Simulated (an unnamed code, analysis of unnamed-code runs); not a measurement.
## The substitutional impurity Cu_La in LaNbO4 (C2/c) at charge −2

One charge state (−2) of a substitutional impurity in LaNbO4 (C2/c), run in a cell of 192 host atoms with 1 La taken out and 1 Cu put in.

Calculated with the unnamed code; plane-wave PAW DFT, LDA+U (3 eV); relaxation and single points of a defect supercell at fixed charge in a uniform background.

**1. The starting structure**

The cell holds 192 atoms: 31 La, 32 Nb, 128 O and 1 Cu. Its edges and angles: a = 13.348 Å, b = 13.348 Å, c = 20.404 Å, α = 110.1°, β = 110.1°, γ = 115.1°. It derives from LaNbO4 (space group C2/c). Nearest the centre at fractional (0.316, 0.184, 0.438): Cu13 at 0.00 Å, O117 at 2.40 Å, O70 at 2.40 Å, O18 at 2.45 Å, O29 at 2.45 Å, O24 at 2.46 Å, O35 at 2.46 Å, O20 at 2.54 Å. The cell carries charge −2.

The host's dielectric constants go in as inputs: principal values (4.81, 4.83, 5.39) for the electrons alone, principal values (15.07, 15.91, 33.39) with the ions, computed on the host (DFPT, PBEsol, on the LDA cell), and a cell off the functional's own equilibrium shifts the ionic part.

The cell's shortest repeat is 13.3 Å.

**2. Relaxation, LDA+U (3 eV)**

Random displacements of about 0.05 Å break the site symmetry at the start, so that the relaxation can reach a distorted minimum if there is one. Forces are taken at the zone centre alone. The cell holds 2 electrons more than the neutral one, with a uniform background that keeps it neutral on the whole.

qm2.relax_smeared/input.yaml

```yaml
crystal:
  lattice:
    - [7.15765837, -11.2667551, 0.06929109]
    - [7.15765837, 11.2667551, 0.06929109]
    - [-13.19879023, 0.0, 15.56043222]
  atoms:
    - { symbol: La, position: [0.31572552, 0.18427448, 0.1875] }
    - { symbol: La, position: [0.18427448, 0.31572552, 0.0625] }
[... 4 atom lines left out ...]
    - { symbol: O, position: [0.10076705, 0.13124539, 0.17450277] }
[... 5 atom lines left out ...]
    - { symbol: Cu, position: [0.31572552, 0.18427448, 0.4375] }
    - { symbol: La, position: [0.18427448, 0.31572552, 0.3125] }
[... 1 atom line left out ...]
    - { symbol: Nb, position: [0.45093626, 0.04906374, 0.3125] }
    - { symbol: O, position: [0.39923295, 0.36875461, 0.32549723] }
    - { symbol: O, position: [0.13124539, 0.10076705, 0.29950277] }
    - { symbol: O, position: [0.10076705, 0.13124539, 0.42450277] }
    - { symbol: O, position: [0.36875461, 0.39923295, 0.45049723] }
    - { symbol: O, position: [0.02812889, 0.32257047, 0.45950345] }
    - { symbol: O, position: [0.17742953, 0.47187111, 0.41549655] }
    - { symbol: O, position: [0.47187111, 0.17742953, 0.29049655] }
    - { symbol: O, position: [0.32257047, 0.02812889, 0.33450345] }
[... 1 atom line left out ...]
    - { symbol: La, position: [0.18427448, 0.31572552, 0.5625] }
[... 1 atom line left out ...]
    - { symbol: Nb, position: [0.45093626, 0.04906374, 0.5625] }
    - { symbol: O, position: [0.39923295, 0.36875461, 0.57549723] }
    - { symbol: O, position: [0.13124539, 0.10076705, 0.54950277] }
[... 1 atom line left out ...]
    - { symbol: O, position: [0.36875461, 0.39923295, 0.70049723] }
[... 2 atom lines left out ...]
    - { symbol: O, position: [0.47187111, 0.17742953, 0.54049655] }
    - { symbol: O, position: [0.32257047, 0.02812889, 0.58450345] }
[... 14 atom lines left out ...]
    - { symbol: Nb, position: [0.04906374, 0.95093626, 0.1875] }
[... 5 atom lines left out ...]
    - { symbol: O, position: [0.02812889, 0.82257047, 0.20950345] }
    - { symbol: O, position: [0.17742953, 0.97187111, 0.16549655] }
[... 3 atom lines left out ...]
    - { symbol: La, position: [0.18427448, 0.81572552, 0.3125] }
    - { symbol: Nb, position: [0.04906374, 0.95093626, 0.4375] }
[... 1 atom line left out ...]
    - { symbol: O, position: [0.39923295, 0.86875461, 0.32549723] }
[... 2 atom lines left out ...]
    - { symbol: O, position: [0.36875461, 0.89923295, 0.45049723] }
    - { symbol: O, position: [0.02812889, 0.82257047, 0.45950345] }
    - { symbol: O, position: [0.17742953, 0.97187111, 0.41549655] }
[... 5 atom lines left out ...]
    - { symbol: Nb, position: [0.45093626, 0.54906374, 0.5625] }
[... 7 atom lines left out ...]
    - { symbol: O, position: [0.32257047, 0.52812889, 0.58450345] }
[... 26 atom lines left out ...]
    - { symbol: Nb, position: [0.54906374, 0.45093626, 0.4375] }
    - { symbol: Nb, position: [0.95093626, 0.04906374, 0.3125] }
[... 2 atom lines left out ...]
    - { symbol: O, position: [0.60076705, 0.13124539, 0.42450277] }
[... 1 atom line left out ...]
    - { symbol: O, position: [0.52812889, 0.32257047, 0.45950345] }
    - { symbol: O, position: [0.67742953, 0.47187111, 0.41549655] }
    - { symbol: O, position: [0.97187111, 0.17742953, 0.29049655] }
[... 2 atom lines left out ...]
    - { symbol: La, position: [0.68427448, 0.31572552, 0.5625] }
    - { symbol: Nb, position: [0.54906374, 0.45093626, 0.6875] }
[... 2 atom lines left out ...]
    - { symbol: O, position: [0.63124539, 0.10076705, 0.54950277] }
[... 2 atom lines left out ...]
    - { symbol: O, position: [0.52812889, 0.32257047, 0.70950345] }
    - { symbol: O, position: [0.67742953, 0.47187111, 0.66549655] }
[... 21 atom lines left out ...]
    - { symbol: O, position: [0.86875461, 0.89923295, 0.20049723] }
[... 8 atom lines left out ...]
    - { symbol: O, position: [0.89923295, 0.86875461, 0.32549723] }
[... 12 atom lines left out ...]
    - { symbol: O, position: [0.63124539, 0.60076705, 0.54950277] }
    - { symbol: O, position: [0.60076705, 0.63124539, 0.67450277] }
[... 16 atom lines left out ...]
    - { symbol: O, position: [0.82257047, 0.52812889, 0.83450345] }
  host:
    repeats: [2, 2, 4]
    atoms:
      - { symbol: La, position: [0.63145105, 0.36854895, 0.75] }
      - { symbol: La, position: [0.36854895, 0.63145105, 0.25] }
      # ... 10 more atoms of the perfect host
total_charge: -2
basis:
  ecutwfc: 420
  xc_grid: 2
hamiltonian:
  xc: lda
  hubbard:
    sites: [{ species: Cu, l: d, u_eff: 3.0 }]
    projectors: ortho-atomic
kpoints:
  mp_grid: { grid: [1, 1, 1] }
scf:
  occupations: { method: fermi_dirac, width: 0.01 }
  max_iter: 100
output:
  forces: true
  charged_corrections:
    epsilon: [[5.2, 0.0, -0.27], [0.0, 4.83, 0.0], [-0.27, 0.0, 5.0]]
    static_epsilon: [[26.35, 0.0, -8.57], [0.0, 15.07, 0.0], [-8.57, 0.0, 22.95]]
    defect_position: [0.315726, 0.184274, 0.4375]
relax:
  f_tol: 0.01
  max_steps: 80
  random_displacement: { amplitude: 0.05, seed: 7 }
checkpoint:
  write: "../qm2.relax_smeared.run"
  compress: false
  write_wavefunctions: true
  write_every: 100000
```

Started as:

```bash
dft run input.yaml --threads 12 --pin off --max-ram 56524MiB --backend cuda --events-out ev --progress --plain --runs-dir out --max-vram 78GiB
```

Numbers of over 12 decimals in the logs are rounded to 6 here.

Log:

```text
[... repeated set-up lines and file paths are left out, and long positions are rounded to six places ...]
Engine: dft, aarch64-unknown-linux-gnu
Pseudopotentials: kind: paw
Pseudopotential: La, paw, valence charge 11, recommended cutoff 420 eV (normal), La.paw
Pseudopotential: Nb, paw, valence charge 13, recommended cutoff 420 eV (normal), Nb.paw
Pseudopotential: O, paw, valence charge 6, recommended cutoff 420 eV (normal), O.paw
Pseudopotential: Cu, paw, valence charge 19, recommended cutoff 420 eV (normal), Cu.paw
Functional definition: SPW92
  exchange = slater_x
  correlation = pw_c
[...]
Crystal: 192 atoms, lattice volume = 2530.306 Å³
Basis set: ecut = 420 eV, 49379 PW (Γ), exchange–correlation on 180×180×288 points (8 copies of the dense FFT grid, shifted against one another)
Bands: 965, of which v1, the nominal top of the filled ones, is band 773 counted from 1 (772 counted from 0)
Symmetry: 1 space group operations
k-points: 1
Non-local potential: La, projectors of the file, l = 0: 3, l = 1: 2, l = 2: 2, l = 3: 3
Non-local potential: Nb, projectors of the file, l = 0: 3, l = 1: 2, l = 2: 2, l = 3: 1
Non-local potential: O, projectors of the file, l = 0: 2, l = 1: 2, l = 2: 1
Non-local potential: Cu, projectors of the file, l = 0: 3, l = 1: 2, l = 2: 3, l = 3: 1
PAW form: soft (Blöchl's): semilocal exchange-correlation on the pseudo side does not see the compensation charge
PAW frozen core: La, regenerated for the run's functional, and the local potential with it (the file was generated under x = pbe(κ = 0.804, μ = 0.219515), c = pbe(β = 0.066725))
PAW frozen core: Nb, regenerated for the run's functional, and the local potential with it (the file was generated under x = pbe(κ = 0.804, μ = 0.219515), c = pbe(β = 0.066725))
PAW frozen core: O, regenerated for the run's functional, and the local potential with it (the file was generated under x = pbe(κ = 0.804, μ = 0.219515), c = pbe(β = 0.066725))
PAW frozen core: Cu, regenerated for the run's functional, and the local potential with it (the file was generated under x = pbe(κ = 0.804, μ = 0.219515), c = pbe(β = 0.066725))
PAW one-centre angular grid: La, 590 points (default); XC on 64 Gauss nodes
PAW one-centre angular grid: Nb, 590 points (default); XC on 64 Gauss nodes
PAW one-centre angular grid: O, 110 points (default); XC on 64 Gauss nodes
[...]
Initial density: superposition of atomic densities (chi_scale 0.1, normalization cell, long waves of neutral atoms scaled as one to the charged cell's electrons under a Hubbard term (reshape's long-wave potential 0.25 eV rms, cloud 2.73 Å wide))
Initial wavefunctions: pseudopotential atomic-orbital guess
[...]
Functional: x = slater, c = lda
SCF iter   1: F=—  HF=-408487.246810 eV  |F-HF|=—  |Δ(HF+E_count)|=         —  Δρ=7.45e-2  dr2=3.10e2  ethr=3.10e-3  ⟨swp⟩=4.0  Hψ=3213  notcnv=0
preconditioner: auto → Resta (q_TF=auto, 2.513 Å⁻¹)  ε∞=7.8  [insulator: Δε(μ)=1.861 eV  Ē_g=9.866 eV  σ=0.010 eV  W_gap=1.00  n_scr=682 (ndim 8)  ℏωp=25.8 eV  f_vac=0.000  D(μ)=0.00/eV (n_scr^D=0)  ε∞_Penn≈7.8]
SCF iter   2: F=—  HF=-408422.390979 eV  |F-HF|=—  |Δ(HF+E_count)|=    6.49e1  Δρ=3.70e-2  dr2=4.57e1  ethr=3.10e-3  ⟨swp⟩=7.0  Hψ=1960  notcnv=0  defer=173
[...]
SCF iter  20: F=-408410.388797 eV  HF=-408410.388797 eV  |F-HF|=1.44e-7  |Δ(HF+E_count)|=   3.44e-7  Δρ=2.57e-6  dr2=2.65e-7  ethr=1.62e-10  ⟨swp⟩=5.0  Hψ=3289  notcnv=0
SCF 1 converged in 20 iterations: F = -408410.388797 eV  dr2 = 2.65e-7
  greatest PAW one-centre occupation: 1.001 electrons in one spin orbital (limit 2), on the Cu atom at site 12 (counted from 0), in its partial waves of l = 1
relax step   1: F+E_penalty+E_count = -408410.38879674 eV  Δ(F+E_penalty+E_count) = +0.000e0 eV  max|allowed force component| = 4.199e0 eV/Å  Δτ_max = 0.0000 Å  (20 SCF iters, dr2 threshold 2.50e-6 eV, accepted)
[... the SCF cycles and remarks between the steps are left out from here to the last step ...]
relax step   2: F+E_penalty+E_count = -408413.19030321 eV  Δ(F+E_penalty+E_count) = -2.802e0 eV  max|allowed force component| = 1.573e0 eV/Å  Δτ_max = 0.1997 Å  (8 SCF iters, dr2 threshold 1.00e-4 eV, accepted)
relax step   3: F+E_penalty+E_count = -408414.86732187 eV  Δ(F+E_penalty+E_count) = -1.677e0 eV  max|allowed force component| = 7.613e-1 eV/Å  Δτ_max = 0.2000 Å  (7 SCF iters, dr2 threshold 1.00e-4 eV, accepted)
relax step   4: F+E_penalty+E_count = -408415.24269580 eV  Δ(F+E_penalty+E_count) = -3.754e-1 eV  max|allowed force component| = 3.591e-1 eV/Å  Δτ_max = 0.1905 Å  (7 SCF iters, dr2 threshold 8.13e-5 eV, accepted)
relax step   5: F+E_penalty+E_count = -408415.37647109 eV  Δ(F+E_penalty+E_count) = -1.338e-1 eV  max|allowed force component| = 2.273e-1 eV/Å  Δτ_max = 0.1950 Å  (7 SCF iters, dr2 threshold 2.87e-5 eV, accepted)
relax step   6: F+E_penalty+E_count = -408415.45548480 eV  Δ(F+E_penalty+E_count) = -7.901e-2 eV  max|allowed force component| = 1.595e-1 eV/Å  Δτ_max = 0.1951 Å  (7 SCF iters, dr2 threshold 1.15e-5 eV, accepted)
relax step   7: F+E_penalty+E_count = -408415.39187498 eV  Δ(F+E_penalty+E_count) = +6.361e-2 eV  max|allowed force component| = 5.284e-1 eV/Å  Δτ_max = 0.1247 Å  (8 SCF iters, dr2 threshold 1.02e-5 eV, rejected (line search))
relax step   8: F+E_penalty+E_count = -408415.47620623 eV  Δ(F+E_penalty+E_count) = -2.072e-2 eV  max|allowed force component| = 1.663e-1 eV/Å  Δτ_max = 0.0561 Å  (10 SCF iters, accepted)
relax step   9: F+E_penalty+E_count = -408415.48168206 eV  Δ(F+E_penalty+E_count) = -5.476e-3 eV  max|allowed force component| = 8.508e-2 eV/Å  Δτ_max = 0.0514 Å  (6 SCF iters, dr2 threshold 1.36e-5 eV, accepted)
relax step  10: F+E_penalty+E_count = -408415.48475166 eV  Δ(F+E_penalty+E_count) = -3.070e-3 eV  max|allowed force component| = 2.925e-2 eV/Å  Δτ_max = 0.0133 Å  (7 SCF iters, dr2 threshold 1.89e-6 eV, accepted)
relax step  11: F+E_penalty+E_count = -408415.48524792 eV  Δ(F+E_penalty+E_count) = -4.963e-4 eV  max|allowed force component| = 1.579e-2 eV/Å  Δτ_max = 0.0047 Å  (8 SCF iters, dr2 threshold 1.01e-7 eV, accepted)
[...]
relax step  12: F+E_penalty+E_count = -408415.48532997 eV  Δ(F+E_penalty+E_count) = -8.205e-5 eV  max|allowed force component| = 6.667e-3 eV/Å  Δτ_max = 0.0029 Å  (7 SCF iters, accepted)
[...]
- { symbol: Nb, position: [0.548767, 0.450618, 0.937203] }
    - { symbol: Nb, position: [0.951829, 0.050613, 0.812994] }
    - { symbol: O, position: [0.899071, 0.368821, 0.825730] }
    - { symbol: O, position: [0.630762, 0.100874, 0.799884] }
    - { symbol: O, position: [0.600668, 0.131375, 0.924669] }
    - { symbol: O, position: [0.868658, 0.399354, 0.950870] }
    - { symbol: O, position: [0.528082, 0.322545, 0.959586] }
    - { symbol: O, position: [0.677789, 0.472343, 0.915690] }
    - { symbol: O, position: [0.972880, 0.179233, 0.791211] }
    - { symbol: O, position: [0.823674, 0.029684, 0.835332] }
    - { symbol: La, position: [0.814276, 0.683254, 0.187483] }
    - { symbol: La, position: [0.683693, 0.815010, 0.062066] }
    - { symbol: Nb, position: [0.548559, 0.949777, 0.187352] }
    - { symbol: Nb, position: [0.950711, 0.549429, 0.062996] }
    - { symbol: O, position: [0.898714, 0.870235, 0.075549] }
    - { symbol: O, position: [0.629720, 0.599699, 0.048899] }
    - { symbol: O, position: [0.598830, 0.630045, 0.173730] }
    - { symbol: O, position: [0.861672, 0.891899, 0.197735] }
    - { symbol: O, position: [0.526041, 0.820033, 0.207977] }
    - { symbol: O, position: [0.675157, 0.970558, 0.163544] }
    - { symbol: O, position: [0.970892, 0.676719, 0.039943] }
    - { symbol: O, position: [0.821064, 0.526598, 0.083848] }
    - { symbol: La, position: [0.815197, 0.685018, 0.437525] }
    - { symbol: La, position: [0.683686, 0.814754, 0.312829] }
    - { symbol: Nb, position: [0.548643, 0.951525, 0.437528] }
    - { symbol: Nb, position: [0.951550, 0.550430, 0.312952] }
    - { symbol: O, position: [0.897515, 0.864966, 0.324688] }
    - { symbol: O, position: [0.632295, 0.600112, 0.298808] }
    - { symbol: O, position: [0.601363, 0.636203, 0.423914] }
    - { symbol: O, position: [0.863970, 0.898812, 0.451142] }
    - { symbol: O, position: [0.528362, 0.823673, 0.459881] }
    - { symbol: O, position: [0.676495, 0.971829, 0.415168] }
    - { symbol: O, position: [0.972837, 0.678779, 0.291031] }
    - { symbol: O, position: [0.823367, 0.529591, 0.335111] }
    - { symbol: La, position: [0.816946, 0.685932, 0.687564] }
    - { symbol: La, position: [0.685440, 0.816499, 0.562226] }
    - { symbol: Nb, position: [0.550415, 0.951628, 0.687707] }
    - { symbol: Nb, position: [0.949766, 0.548656, 0.562109] }
    - { symbol: O, position: [0.900077, 0.867877, 0.576251] }
    - { symbol: O, position: [0.635211, 0.602694, 0.550362] }
    - { symbol: O, position: [0.608310, 0.638554, 0.677352] }
    - { symbol: O, position: [0.870136, 0.901346, 0.701323] }
    - { symbol: O, position: [0.529636, 0.825033, 0.711516] }
    - { symbol: O, position: [0.680164, 0.974159, 0.667088] }
    - { symbol: O, position: [0.970612, 0.676850, 0.539961] }
    - { symbol: O, position: [0.821460, 0.527393, 0.584060] }
    - { symbol: La, position: [0.815156, 0.685038, 0.937543] }
    - { symbol: La, position: [0.685172, 0.816503, 0.813011] }
    - { symbol: Nb, position: [0.548954, 0.951212, 0.937528] }
    - { symbol: Nb, position: [0.950715, 0.549448, 0.812049] }
    - { symbol: O, position: [0.900463, 0.870453, 0.826138] }
    - { symbol: O, position: [0.629981, 0.601515, 0.799537] }
    - { symbol: O, position: [0.600192, 0.630520, 0.924198] }
    - { symbol: O, position: [0.869671, 0.899981, 0.950864] }
    - { symbol: O, position: [0.527485, 0.822330, 0.959058] }
    - { symbol: O, position: [0.677841, 0.972701, 0.916000] }
    - { symbol: O, position: [0.973564, 0.679107, 0.791207] }
    - { symbol: O, position: [0.823461, 0.529292, 0.835133] }
```

The job ended after 39 s (1 × NVIDIA GB200 with 12 threads of Arm Neoverse V2, shared host; peak memory 3.6 GiB).

(Continued in part 2 of 2.)

[Logs are printed without paths, hosts, clocks, repeated set-up lines and the standing remarks that a program may print on its own settings, such as how far it seeks lower states.]

[Hosts, paths, dates, database ids (printed as entryN), source tags and the programs' standing remarks are cut or masked in the printed files.]

[A defect's name tells the site on which it was built; relaxed atoms can leave that site.]

[For some hosts the program warned that the k-mesh of the response run may be too coarse for force constants and the static dielectric constant; such warnings are not shown here.]
